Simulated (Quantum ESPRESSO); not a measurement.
Computed results, one entry a study.

```json
{"subject": "Monolayer ZrS3: surface electronic structure", "lattice_ang": [[5.0282, 0.0, 0.0], [0.0, 3.5736, 0.0], [0.0, 0.0, 20.912]], "atoms": [["S", 0.9286, 0.25, 0.6397], ["S", 0.3423, 0.25, 0.6396], ["Zr", 0.1353, 0.75, 0.5655], ["S", 0.6353, 0.75, 0.5236], ["S", 0.1353, 0.25, 0.4764], ["Zr", 0.6352, 0.25, 0.4345], ["S", 0.4282, 0.75, 0.3604], ["S", 0.8419, 0.75, 0.3603]], "method": "DFT, PBEsol, plane waves, ultrasoft GBRV pseudopotentials, scalar-relativistic", "program": "Quantum ESPRESSO 7.5", "settings_of_one_run": "cutoff 544.2 eV, 6×8×1 k-mesh, fd occupations, smearing width 0.02 eV, gbrv-pbesol-1.5, 38 bands, photon energies (21.2, 100, 1486.7, 9251.7) eV, gaussian fwhm 0.35 eV, lorentzian fwhm at zero 0.2 eV, lorentzian slope 0.03 eV per eV, sample temperature 77 K, light unpolarised, analyser angle 90 deg from the beam (unpolarised) or the polarisation (linear), emission gaussian fwhm 0.3 eV, emission angle 60 deg from the normal, DOS method Gaussian", "notes": "At 1486.7 eV the valence spectrum has its highest listed peaks within 13 eV at 0.9 eV (S 3p), 4.0 eV (S 3p), 10.7 eV (S 3s) and 11.6 eV (S 3s), and the deeper Zr 4p line at 26.6 eV is higher still (without the spin–orbit splitting that a measurement shows). The affinity uses the Kohn–Sham gap, which is too small, so the true affinity is lower and the true ionisation potential usually higher.", "results": {"ionisation_potential": "5.88 eV", "electron_affinity_kohn_sham": "4.96 eV"}}
```

Measured cost of this study's runs, whether or not they are used above (ZrS3, 8 atoms, cutoff 544.2 eV), on shared hosts:

| program | run | level | k-mesh | hardware | wall time |
| --- | --- | --- | --- | --- | --- |
| Quantum ESPRESSO's pw.x | SCF | PBEsol | 6×6×4 | 8 MPI ranks of Arm Neoverse V2 | 37 s |
| Quantum ESPRESSO's pw.x | cell relaxation | PBEsol+D3(BJ) | 4×6×1 | 8 MPI ranks of Arm Neoverse V2 | 5.2 min |
| Quantum ESPRESSO's pw.x | SCF | PBEsol | 6×8×1 | 8 MPI ranks of Arm Neoverse V2 | 46 s |
| Quantum ESPRESSO's pp.x and average.x | post-processing | PBEsol | 6×8×1 | 1 thread of Arm Neoverse V2 | 2.3 s |
| Quantum ESPRESSO's projwfc.x | projections | PBEsol | 6×8×1 | 8 MPI ranks of Arm Neoverse V2 | 1.4 s |
| Quantum ESPRESSO's pw.x | bands at fixed density | PBEsol | – | 8 MPI ranks of Arm Neoverse V2 | 67 s |

Each time is that of one step. Some steps read the files of earlier runs, which need not all be listed here.

[Logs are printed without paths, hosts, clocks, repeated set-up lines and the standing remarks that a program may print on its own settings, such as how far it seeks lower states.]

[Hosts, paths, dates, database ids (printed as entryN), source tags and the programs' standing remarks are cut or masked in the printed files.]

[Maps of the electrostatic potential energy from the unnamed code leave out the sawtooth potential of an applied field or a dipole correction, so their vacuum need not be flat; work functions include it.]
